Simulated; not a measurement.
Records of electronic-structure calculations.

```
Rh (Fm-3m): coupling and resistivity against added charge
1.0
     0.00000    1.91524    1.91524
     1.91524    0.00000    1.91524
     1.91524    1.91524    0.00000
Rh
1
Direct
  0.00000 0.00000 0.00000
# method: DFT PBE, scalar-relativistic, plane waves, PAW; PAW set soft_1
# program: unnamed code
# settings of one run: cutoff 420 eV, 12×12×12 k-mesh, Methfessel-Paxton occupations, smearing width 0.2 eV, 20×20×20 scattering mesh, 4×4×4 q-mesh, PAW set soft 1
# cost: 12 runs, 21 min in all on 8 threads of Arm Neoverse N1, shared host (the runs of this entry)
# notes: The resistivity is not converged: the component that moves most changes by 18 % between the two finest meshes at 300 K. The cell is held at the neutral lattice, and the background stands in for dopants, which would also scatter. In the run quoted no mode is imaginary at the wavevectors of the 4×4×4 mesh; wavevectors off that mesh are interpolated. Only scattering by harmonic phonons counts; impurities, grain boundaries and thermal expansion are left out.
# run: PBE, q 4×4×4, k 12×12×12, scattering 20×20×20
# coupling constant λ: 0.385
# log mean phonon energy ħω_log: 20.8 meV
# states at the Fermi level: 0.668 states/eV/spin/cell
# resistivity at 300 K: 5.02 μΩ cm
# Drude plasma energy: 9.60 eV
# resistivity times mean free path: 3.42 × 10⁻¹⁶ Ω m²
# Hall coefficient at 300 K: 7.3 × 10⁻¹¹ m³/C
# change between its two finest scattering meshes: λ 9 %, resistivity at 300 K 18 %
# time of that run: 2.3 min
# -0.2 electrons a cell: N(E_F), λ, ρ(300 K): 0.652 states/eV a spin, 0.441, 5.82 μΩ cm
# -0.15 electrons a cell: N(E_F), λ, ρ(300 K): 0.653 states/eV a spin, 0.423, 5.64 μΩ cm
# -0.1 electrons a cell: N(E_F), λ, ρ(300 K): 0.656 states/eV a spin, 0.408, 5.43 μΩ cm
# -0.05 electrons a cell: N(E_F), λ, ρ(300 K): 0.660 states/eV a spin, 0.394, 5.24 μΩ cm
# +0 electrons a cell: N(E_F), λ, ρ(300 K): 0.668 states/eV a spin, 0.385, 5.02 μΩ cm
# +0.05 electrons a cell: N(E_F), λ, ρ(300 K): 0.673 states/eV a spin, 0.377, 4.94 μΩ cm
# +0.1 electrons a cell: N(E_F), λ, ρ(300 K): 0.682 states/eV a spin, 0.372, 4.83 μΩ cm
# +0.15 electrons a cell: N(E_F), λ, ρ(300 K): 0.694 states/eV a spin, 0.367, 4.78 μΩ cm
# +0.2 electrons a cell: N(E_F), λ, ρ(300 K): 0.707 states/eV a spin, 0.364, 4.78 μΩ cm
```

[Logs are printed without paths, hosts, clocks, repeated set-up lines and the standing remarks that a program may print on its own settings, such as how far it seeks lower states.]

[Hosts, paths, dates, database ids (printed as entryN), source tags and the programs' standing remarks are cut or masked in the printed files.]
